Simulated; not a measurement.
# Al_i (6-fold void) (0) in a 56-atom cell of SrAl2S4 (Cccm)

Aim: the structure, spin and electronic states of Al_i (6-fold void) in SrAl2S4 (Cccm) with charge 0. The model is a cell of 56 host atoms with 1 Al put in.

Calculated with an electronic-structure code; plane-wave PAW DFT, PBEsol; relaxation and single points of a defect supercell.

### 1. The structure

The cell holds 57 atoms: 8 Sr, 17 Al and 32 S. Its edges and angles: a = 14.695 Å, b = 11.978 Å, c = 11.937 Å, α = 75.8°, β = 52.2°, γ = 52.0°. It derives from SrAl2S4 (space group Cccm). Nearest the centre at fractional (0.111, 0.111, 0.889): Al57 at 0.00 Å, S30 at 2.94 Å, S27 at 2.94 Å, Sr3 at 2.97 Å, Sr2 at 2.97 Å, S46 at 3.04 Å, S45 at 3.04 Å, S44 at 3.21 Å.

Screening for the image-charge correction: ε∞ = (5.15, 4.65, 4.64), ε0 = (9.32, 8.46, 7.92), from a response run on this crystal (DFPT, PBEsol) at that run's own cell.

The cell's shortest repeat is 11.8 Å.

Spin is on, and the cell's moment is fixed at 1 μB.

### 2. Relaxing the atoms, PBEsol

Each atom starts 0.05 Å or so off its site in a random direction: a symmetric start keeps its symmetry, and would miss off-centre moves and Jahn–Teller distortions. Forces are taken at one point at (¼, ¼, ¼). The electron count is odd, so at least one spin is unpaired; this run locks the moment at 1 μB.

File q0_M1.relax/input.yaml:

```yaml
crystal:
  lattice:
    - [0.0, 10.36681709, 10.41477452]
    - [5.91708563, 0.0, 10.41477452]
    - [5.91708563, 10.36681709, 0.0]
  atoms:
    - { symbol: Sr, position: [0.375, 0.875, 0.125] }
    - { symbol: Sr, position: [0.375, 0.875, 0.625] }
    - { symbol: Sr, position: [0.875, 0.375, 0.125] }
    - { symbol: Sr, position: [0.875, 0.375, 0.625] }
    - { symbol: Sr, position: [0.125, 0.625, 0.375] }
    - { symbol: Sr, position: [0.125, 0.625, 0.875] }
    - { symbol: Sr, position: [0.625, 0.125, 0.375] }
    - { symbol: Sr, position: [0.625, 0.125, 0.875] }
    - { symbol: Al, position: [0.11860939, 0.88139061, 0.11981368] }
    - { symbol: Al, position: [0.11860939, 0.88139061, 0.61981368] }
    - { symbol: Al, position: [0.61860939, 0.38139061, 0.11981368] }
    - { symbol: Al, position: [0.61860939, 0.38139061, 0.61981368] }
    - { symbol: Al, position: [0.38139061, 0.61860939, 0.38018632] }
    - { symbol: Al, position: [0.38139061, 0.61860939, 0.88018632] }
    - { symbol: Al, position: [0.88139061, 0.11860939, 0.38018632] }
    - { symbol: Al, position: [0.88139061, 0.11860939, 0.88018632] }
    - { symbol: Al, position: [0.36981368, 0.13018632, 0.36860939] }
    - { symbol: Al, position: [0.36981368, 0.13018632, 0.86860939] }
    - { symbol: Al, position: [0.86981368, 0.63018632, 0.36860939] }
    - { symbol: Al, position: [0.86981368, 0.63018632, 0.86860939] }
    - { symbol: Al, position: [0.13018632, 0.36981368, 0.13139061] }
    - { symbol: Al, position: [0.13018632, 0.36981368, 0.63139061] }
    - { symbol: Al, position: [0.63018632, 0.86981368, 0.13139061] }
    - { symbol: Al, position: [0.63018632, 0.86981368, 0.63139061] }
    - { symbol: S, position: [0.32363615, 0.67636385, 0.09106717] }
    - { symbol: S, position: [0.32363615, 0.67636385, 0.59106717] }
    - { symbol: S, position: [0.82363615, 0.17636385, 0.09106717] }
    - { symbol: S, position: [0.82363615, 0.17636385, 0.59106717] }
    - { symbol: S, position: [0.17636385, 0.82363615, 0.40893283] }
    - { symbol: S, position: [0.17636385, 0.82363615, 0.90893283] }
    - { symbol: S, position: [0.67636385, 0.32363615, 0.40893283] }
    - { symbol: S, position: [0.67636385, 0.32363615, 0.90893283] }
    - { symbol: S, position: [0.34106717, 0.15893283, 0.07363615] }
    - { symbol: S, position: [0.34106717, 0.15893283, 0.57363615] }
    - { symbol: S, position: [0.84106717, 0.65893283, 0.07363615] }
    - { symbol: S, position: [0.84106717, 0.65893283, 0.57363615] }
    - { symbol: S, position: [0.15893283, 0.34106717, 0.42636385] }
    - { symbol: S, position: [0.15893283, 0.34106717, 0.92636385] }
    - { symbol: S, position: [0.65893283, 0.84106717, 0.42636385] }
    - { symbol: S, position: [0.65893283, 0.84106717, 0.92636385] }
    - { symbol: S, position: [0.41743096, 0.91743096, 0.33256904] }
    - { symbol: S, position: [0.41743096, 0.91743096, 0.83256904] }
    - { symbol: S, position: [0.91743096, 0.41743096, 0.33256904] }
    - { symbol: S, position: [0.91743096, 0.41743096, 0.83256904] }
    - { symbol: S, position: [0.08256904, 0.08256904, 0.16743096] }
    - { symbol: S, position: [0.08256904, 0.08256904, 0.66743096] }
    - { symbol: S, position: [0.58256904, 0.58256904, 0.16743096] }
    - { symbol: S, position: [0.58256904, 0.58256904, 0.66743096] }
    - { symbol: S, position: [0.08256904, 0.58256904, 0.16743096] }
    - { symbol: S, position: [0.08256904, 0.58256904, 0.66743096] }
    - { symbol: S, position: [0.58256904, 0.08256904, 0.16743096] }
    - { symbol: S, position: [0.58256904, 0.08256904, 0.66743096] }
    - { symbol: S, position: [0.41743096, 0.41743096, 0.33256904] }
    - { symbol: S, position: [0.41743096, 0.41743096, 0.83256904] }
    - { symbol: S, position: [0.91743096, 0.91743096, 0.33256904] }
    - { symbol: S, position: [0.91743096, 0.91743096, 0.83256904] }
    - { symbol: Al, position: [0.110877, 0.110877, 0.889123] }
  host:
    repeats: [1, 1, 1]
    atoms:
      - { symbol: Sr, position: [0.375, 0.875, 0.125] }
      - { symbol: Sr, position: [0.375, 0.875, 0.625] }
      # ... 54 more atoms of the perfect host
basis:
  ecutwfc: 420
  xc_grid: 2
hamiltonian:
  xc: pbesol
kpoints:
  mp_grid: { grid: [1, 1, 1], shift: [0.25, 0.25, 0.25] }
magnetization:
  spin_polarized: true
  initial_magnetization: 1
  spin_locking: { lock_magnetization: hard }
scf:
  occupations: { method: fixed }
  max_iter: 80
output:
  forces: true
  charged_corrections:
    epsilon: [5.15, 4.65, 4.64]
    static_epsilon: [9.32, 8.46, 7.92]
    defect_position: [0.110877, 0.110877, 0.889123]
relax:
  f_tol: 0.02
  max_steps: 80
  random_displacement: { amplitude: 0.05, seed: 4301 }
checkpoint:
  write: "../q0_M1.relax.run"
  compress: false
  write_wavefunctions: true
  write_every: 100000
```

Started as:

```bash
$ dft run input.yaml --threads 4 --pin off --max-ram 7536MiB --backend cpu --events-out ev --progress --plain --runs-dir out
```

Numbers of over 12 decimals in the logs are rounded to 6 here.

The program printed:

```text
[... repeated set-up lines and file paths are left out, and long positions are rounded to six places ...]
Engine: dft, x86_64-unknown-linux-gnu
Pseudopotentials: kind: paw
Pseudopotential: Sr, paw, valence charge 10, recommended cutoff 420 eV (normal), Sr.paw
Pseudopotential: Al, paw, valence charge 3, recommended cutoff 420 eV (normal), Al.paw
Pseudopotential: S, paw, valence charge 6, recommended cutoff 420 eV (normal), S.paw
Functional definition: PBEsol
  exchange = pbesol_x
  correlation = pbesol_c
Crystal: 57 atoms, lattice volume = 1277.713 Å³
Basis set: ecut = 420 eV, 24919 PW (Γ), exchange–correlation on 200×162×160 points (8 copies of the dense FFT grid, shifted against one another)
Bands: 219, of which v1, the nominal top of the filled ones, is band 162 counted from 1 (161 counted from 0)
Symmetry: 1 space group operations
k-points: 1
Non-local potential: Sr, projectors of the file, l = 0: 3, l = 1: 2, l = 2: 2
Non-local potential: Al, projectors of the file, l = 0: 2, l = 1: 2, l = 2: 1
Non-local potential: S, projectors of the file, l = 0: 2, l = 1: 2, l = 2: 2
PAW form: soft (Blöchl's): semilocal exchange-correlation on the pseudo side does not see the compensation charge
PAW frozen core: Sr, regenerated for the run's functional, and the local potential with it (the file was generated under x = pbe(κ = 0.804, μ = 0.219515), c = pbe(β = 0.066725))
PAW frozen core: Al, regenerated for the run's functional, and the local potential with it (the file was generated under x = pbe(κ = 0.804, μ = 0.219515), c = pbe(β = 0.066725))
PAW frozen core: S, regenerated for the run's functional, and the local potential with it (the file was generated under x = pbe(κ = 0.804, μ = 0.219515), c = pbe(β = 0.066725))
PAW one-centre angular grid: Sr, 110 points (default); XC on 64 Gauss nodes
PAW one-centre angular grid: Al, 110 points (default); XC on 64 Gauss nodes
PAW one-centre angular grid: S, 110 points (default); XC on 64 Gauss nodes
Initial density: superposition of atomic densities (chi_scale 0.1, normalization cell, long waves kept (reshape's long-wave potential 0.05 eV rms))
Starting moments: Σ|m| = 1 μB on 57 of 57 sites
Initial wavefunctions: pseudopotential atomic-orbital guess
Functional: x = pbesol(κ = 0.804, μ = 0.123457), c = pbesol(β = 0.046)
SCF iter   1: F=—  HF=-65263.027009 eV  |F-HF|=—  |Δ(HF+E_count)|=         —  Δρ=1.92e-2 (↑1.92e-2 ↓1.86e-2)  dr2=3.34e1  dr2_m=5.73e-2  M=1.000 μB ∫|m|=1.009 μB  β_m=0.30  ethr=3.10e-3  ⟨swp⟩=8.0  Hψ=1560  notcnv=0  defer=108
preconditioner: auto → Resta (q_TF=auto, 2.169 Å⁻¹)  ε∞=4.0  [insulator: Δε(μ)=1.447 eV  Ē_g=9.646 eV  n_scr=192 (ndim 8)  ℏωp=16.7 eV  f_vac=0.000  ε∞_Penn≈4.0]
spin=Collinear: Resta preconditioning applied to the charge; magnetization (m = ρ↑ − ρ↓) channel mixes plain (no charge-response kernel on spin).
SCF iter   2: F=—  HF=-65256.824074 eV  |F-HF|=—  |Δ(HF+E_count)|=    6.20e0  Δρ=1.37e-2 (↑1.37e-2 ↓1.33e-2)  dr2=1.69e1  dr2_m=3.28e-2  M=1.000 μB ∫|m|=1.013 μB  β_m=0.65  ethr=3.10e-3  ⟨swp⟩=4.0  Hψ=784  notcnv=0  defer=110
SCF iter   3: F=—  HF=-65250.560168 eV  |F-HF|=—  |Δ(HF+E_count)|=    6.26e0  Δρ=2.23e-3 (↑2.22e-3 ↓2.23e-3)  dr2=2.98e-1  dr2_m=3.08e-4  M=1.000 μB ∫|m|=1.069 μB  β_m=0.81  ethr=3.10e-3  ⟨swp⟩=4.5  Hψ=917  notcnv=0  defer=107
SCF iter   4: F=—  HF=-65250.601946 eV  |F-HF|=—  |Δ(HF+E_count)|=   4.18e-2  Δρ=5.86e-4 (↑5.86e-4 ↓5.65e-4)  dr2=3.34e-2  dr2_m=5.52e-5  M=1.000 μB ∫|m|=1.077 μB  β_m=0.87  ethr=9.22e-5  ⟨swp⟩=4.5  Hψ=784  notcnv=0  defer=111
SCF iter   5: F=—  HF=-65250.614594 eV  |F-HF|=—  |Δ(HF+E_count)|=   1.26e-2  Δρ=1.86e-4 (↑1.86e-4 ↓1.80e-4)  dr2=4.53e-3  dr2_m=1.01e-5  M=1.000 μB ∫|m|=1.079 μB  β_m=0.93  ethr=1.03e-5  ⟨swp⟩=4.0  Hψ=636  notcnv=0  defer=111
SCF iter   6: F=—  HF=-65250.621158 eV  |F-HF|=—  |Δ(HF+E_count)|=   6.56e-3  Δρ=7.78e-5 (↑7.78e-5 ↓7.62e-5)  dr2=9.12e-4  dr2_m=5.38e-7  M=1.000 μB ∫|m|=1.080 μB  β_m=0.97  ethr=1.40e-6  ⟨swp⟩=3.0  Hψ=642  notcnv=0  defer=111
SCF iter   7: F=—  HF=-65250.622548 eV  |F-HF|=—  |Δ(HF+E_count)|=   1.39e-3  Δρ=3.04e-5 (↑3.04e-5 ↓2.94e-5)  dr2=1.09e-4  dr2_m=1.51e-7  M=1.000 μB ∫|m|=1.080 μB  β_m=0.98  ethr=2.82e-7  ⟨swp⟩=2.5  Hψ=641  notcnv=0  defer=111
SCF iter   8: F=—  HF=-65250.622730 eV  |F-HF|=—  |Δ(HF+E_count)|=   1.82e-4  Δρ=1.11e-5 (↑1.11e-5 ↓1.09e-5)  dr2=1.26e-5  dr2_m=1.94e-8  M=1.000 μB ∫|m|=1.080 μB  β_m=0.99  ethr=3.39e-8  ⟨swp⟩=2.5  Hψ=593  notcnv=0  defer=111
SCF iter   9: F=-65250.622748 eV  HF=-65250.622747 eV  |F-HF|=1.83e-7  |Δ(HF+E_count)|=   1.70e-5  Δρ=3.04e-6 (↑3.04e-6 ↓2.78e-6)  dr2=6.80e-7  dr2_m=2.34e-9  M=1.000 μB ∫|m|=1.080 μB  ethr=3.10e-9  ⟨swp⟩=4.5  Hψ=1323  notcnv=0
SCF 1 converged in 9 iterations: F = -65250.622748 eV  dr2 = 6.80e-7
  greatest PAW one-centre occupation: 0.986 electrons in one spin orbital (limit 2), on the Sr atom at site 2 (counted from 0), in its partial waves of l = 0
relax step   1: F+E_penalty+E_count = -65250.62274763 eV  Δ(F+E_penalty+E_count) = +0.000e0 eV  max|allowed force component| = 1.085e0 eV/Å  Δτ_max = 0.0000 Å  (9 SCF iters, dr2 threshold 1.00e-5 eV, accepted)
[... the SCF cycles and remarks between the steps are left out from here to the last step ...]
relax step   2: F+E_penalty+E_count = -65251.33130183 eV  Δ(F+E_penalty+E_count) = -7.086e-1 eV  max|allowed force component| = 5.575e-1 eV/Å  Δτ_max = 0.1950 Å  (6 SCF iters, dr2 threshold 7.36e-5 eV, accepted)
relax step   3: F+E_penalty+E_count = -65251.49145050 eV  Δ(F+E_penalty+E_count) = -1.601e-1 eV  max|allowed force component| = 7.078e-2 eV/Å  Δτ_max = 0.2000 Å  (6 SCF iters, dr2 threshold 1.94e-5 eV, accepted)
relax step   4: F+E_penalty+E_count = -65251.49578577 eV  Δ(F+E_penalty+E_count) = -4.335e-3 eV  max|allowed force component| = 5.854e-2 eV/Å  Δτ_max = 0.0473 Å  (7 SCF iters, accepted)
relax step   5: F+E_penalty+E_count = -65251.49910656 eV  Δ(F+E_penalty+E_count) = -3.321e-3 eV  max|allowed force component| = 2.757e-2 eV/Å  Δτ_max = 0.0235 Å  (6 SCF iters, accepted)
SCF iter   1: F=—  HF=-65251.499128 eV  |F-HF|=—  |Δ(HF+E_count)|=         —  Δρ=1.54e-4 (↑1.54e-4 ↓1.48e-4)  dr2=1.13e-3  dr2_m=5.76e-6  M=1.000 μB ∫|m|=1.084 μB  β_m=0.30  ethr=3.67e-6  ⟨swp⟩=5.5  Hψ=827  notcnv=0  defer=111
SCF iter   2: F=—  HF=-65251.499021 eV  |F-HF|=—  |Δ(HF+E_count)|=   1.07e-4  Δρ=1.12e-4 (↑1.12e-4 ↓1.08e-4)  dr2=5.86e-4  dr2_m=3.27e-6  M=1.000 μB ∫|m|=1.084 μB  β_m=0.65  ethr=3.49e-7  ⟨swp⟩=1.0  Hψ=454  notcnv=0  defer=109
SCF iter   3: F=—  HF=-65251.498888 eV  |F-HF|=—  |Δ(HF+E_count)|=   1.33e-4  Δρ=1.41e-5 (↑1.41e-5 ↓1.30e-5)  dr2=8.64e-6  dr2_m=6.07e-8  M=1.000 μB ∫|m|=1.084 μB  β_m=0.74  ethr=1.81e-7  ⟨swp⟩=2.0  Hψ=642  notcnv=0  defer=109
SCF iter   4: F=—  HF=-65251.499965 eV  |F-HF|=—  |Δ(HF+E_count)|=   1.08e-3  Δρ=3.64e-6 (↑3.64e-6 ↓3.52e-6)  dr2=8.27e-7  dr2_m=4.93e-9  M=1.000 μB ∫|m|=1.084 μB  β_m=0.78  ethr=2.67e-9  ⟨swp⟩=2.0  Hψ=644  notcnv=0  defer=101
iter 5 did not close the SCF: its close was put off for a magnetic moment that had not settled (scf_convergence_deferred on its scf_iter line)
SCF iter   5: F=-65251.499966 eV  HF=-65251.499966 eV  |F-HF|=5.32e-8  |Δ(HF+E_count)|=   2.28e-7  Δρ=1.11e-6 (↑1.09e-6 ↓1.11e-6)  dr2=7.55e-8  dr2_m=4.46e-10  M=1.000 μB ∫|m|=1.084 μB  β_m=0.89  ethr=3.10e-11  ⟨swp⟩=5.0  Hψ=1363  notcnv=0
SCF iter   6: F=-65251.499966 eV  HF=-65251.499966 eV  |F-HF|=2.39e-9  |Δ(HF+E_count)|=   6.25e-8  Δρ=3.12e-7 (↑3.12e-7 ↓3.09e-7)  dr2=1.08e-8  dr2_m=2.48e-11  M=1.000 μB ∫|m|=1.084 μB  ethr=2.34e-11  ⟨swp⟩=2.0  Hψ=1266  notcnv=0
SCF 6 converged in 6 iterations: F = -65251.499966 eV  dr2 = 1.08e-8
relax step   6: F+E_penalty+E_count = -65251.49996561 eV  Δ(F+E_penalty+E_count) = -8.590e-4 eV  max|allowed force component| = 1.186e-2 eV/Å  Δτ_max = 0.0103 Å  (6 SCF iters, accepted)
NSCF: frozen V_eff on 1 k-points
the band table was solved once a step of the walk had ended and its energy, with any forces and stress, was formed, with the checks that follow a solve (2420 applications of the Hamiltonian). They found nothing against the state; [...]
SCF converged after 6 iterations
Stability checked in part: among states of this total moment the steps that led to this state did not find it unstable. No probe was made; neither looks for a lower state of another moment (fixed_total_moment; see scf.lower_state_search)
Magnetization: 1.0000 μB (162.0000 up, 161.0000 down)
Absolute magnetization: 1.0905 μB (∫|ρ↑−ρ↓|, with the PAW one-centre terms)
Spin contamination: 0.0047 ħ² per cell (⟨S²⟩ above its minimum at these occupations)
Per-site moments (μB) at R_I (Å): [(0.00212894, 1.269178), (0.067826, 1.251187), (0.068781, 1.250031), [... 54 left out ...]
Free energy (F): -65251.499966 eV
Harris-Foulkes:  -65251.499966 eV  (|F-HF|=2.39e-9)
Internal energy: -65251.499966 eV  (E = F + TS)
E sigma→0 (E₀):  -65251.499966 eV
Fermi energy:    7.784157 (↑ 7.784157, ↓ 5.591868) eV
--- Per-component energies (eV) ---
  E_band       = -923.721905
  E_kinetic    = 5807.203008
  E_local      = -10116.022814  (includes V_loc(G=0)·N_el)
  E_nonlocal   = 2714.718861
  E_hartree    = 2919.268451
  E_xc         = -5141.058221
  E_vxc        = -4612.475930  (∫ρ·V_xc dr)
  E_paw        = -47582.028151  (= ΣΔE_a)
  E_vpaw       = -555.682762  (= ΣTr[D̂ρ^β])
  E_aug_tail   = -0.000002  (compensation charges beyond the density's cutoff)
  E_ewald      = -13856.963618
  E_core_change = 3.382520  (= ΣΔE_core)
  E_smearing   = -0.000000  (= −TS)
  E_closure    = -0.000000  (closes the sum)
  Σ components = -65251.499966   (vs F -65251.499966, Δ=0.00e0)
--- Forces (eV/Å), atoms counted from 1 ---
  atom   1  Sr     0.00054970     0.00034284     0.00399061
  atom   2  Sr    -0.00131951    -0.00012540     0.00314058
  atom   3  Sr    -0.00000950     0.00603585     0.00337198
  [... 12 atoms left out ...]
  atom  16  Al     0.00118024     0.00072853    -0.00041608
  [... 10 atoms left out ...]
  atom  27  S     -0.00402775    -0.00229201    -0.00176422
  [... 2 atoms left out ...]
  atom  30  S      0.00584764    -0.00040351     0.00049885
  [... 11 atoms left out ...]
  atom  42  S     -0.00266568    -0.00205220    -0.00170134
  [... 1 atom left out ...]
  atom  44  S     -0.00618271    -0.00028562    -0.00063143
  atom  45  S      0.00720371     0.00057155    -0.00348132
  atom  46  S      0.00271815     0.00088918    -0.00163479
  [... 10 atoms left out ...]
  atom  57  Al    -0.00111636     0.00158050     0.00394942
  max |Σ_I F_I| component: 3.68e-5 eV/Å
--- Band table (eV) ---
  k-point 0 ↑: bands = ["-28.9219", "-28.9059", "-28.9005", "-28.8932", [... 211 left out ...] "10.8529", "10.8794", "10.9131", "10.9705"]
  k-point 0 ↓: bands = ["-28.9203", "-28.9038", "-28.8992", "-28.8919", [... 211 left out ...] "10.8774", "10.8994", "10.9325", "10.9866"]
--- Relaxed structure (6 steps of the walk, 6 accepted, 0 SCFs on fresh bases) ---
  F+E_penalty+E_count = -65251.49996561 eV   max|allowed force component| = 1.186e-2 eV/Å
  atoms:
    - { symbol: Sr, position: [0.374311, 0.875224, 0.125488] }
    - { symbol: Sr, position: [0.389067, 0.860574, 0.611144] }
    - { symbol: Sr, position: [0.859661, 0.390182, 0.140443] }
    [... 12 atoms left out ...]
    - { symbol: Al, position: [0.877894, 0.119163, 0.880883] }
    [... 10 atoms left out ...]
    - { symbol: S, position: [0.823420, 0.176351, 0.090401] }
    [... 2 atoms left out ...]
    - { symbol: S, position: [0.176504, 0.823324, 0.910485] }
    [... 11 atoms left out ...]
    - { symbol: S, position: [0.418540, 0.917781, 0.833252] }
    [... 1 atom left out ...]
    - { symbol: S, position: [0.917705, 0.418881, 0.831388] }
    - { symbol: S, position: [0.082464, 0.080378, 0.168347] }
    - { symbol: S, position: [0.080593, 0.082130, 0.668216] }
    [... 10 atoms left out ...]
    - { symbol: Al, position: [0.123481, 0.125980, 0.875473] }
```

Run time: 67 s. Hardware: 4 threads of Intel Xeon 6975P-C (Granite Rapids), shared host; peak memory 3.2 GiB; 4.3 min of CPU time.

Relaxation path:

```csv
step,energy less that of the first step (eV),largest force component (eV/Å)
1,0.0000,1.0854
2,-0.7086,0.5575
3,-0.8687,0.0708
4,-0.8730,0.0585
5,-0.8764,0.0276
6,-0.8772,0.0119
```

The atoms that moved most (Å, from the sites as typed, ahead of the random displacement, the mean shift of all atoms taken out):

```csv
atom,dx,dy,dz,length
Al57,0.006,-0.013,0.287,0.288
Sr3,0.179,-0.001,-0.003,0.179
Sr2,-0.170,0.000,-0.005,0.170
Al9,-0.005,0.032,-0.037,0.049
Al16,0.005,-0.032,-0.032,0.045
Al22,-0.005,-0.031,0.024,0.039
Al12,-0.004,0.026,-0.028,0.038
Al18,0.003,0.030,0.023,0.038
```

The largest force component ends at 0.0119 eV/Å, within the tolerance of 0.02 eV/Å. The energy fell by 0.88 eV, counted from the randomly displaced start.

Neighbours of Al57 at the end:

```csv
atom,distance (Å)
S44,3.115
S46,3.122
S45,3.126
Sr3,3.131
Sr2,3.135
S42,3.144
S27,3.163
S38,3.171
S34,3.173
S30,3.178
```

(Part 1 of 2 ends here.)

[Logs are printed without paths, hosts, clocks, repeated set-up lines and the standing remarks that a program may print on its own settings, such as how far it seeks lower states.]

[Hosts, paths, dates, database ids (printed as entryN), source tags and the programs' standing remarks are cut or masked in the printed files.]

[A defect's name tells the site on which it was built; relaxed atoms can leave that site.]

[For some hosts the program warned that the k-mesh of the response run may be too coarse for force constants and the static dielectric constant; such warnings are not shown here.]
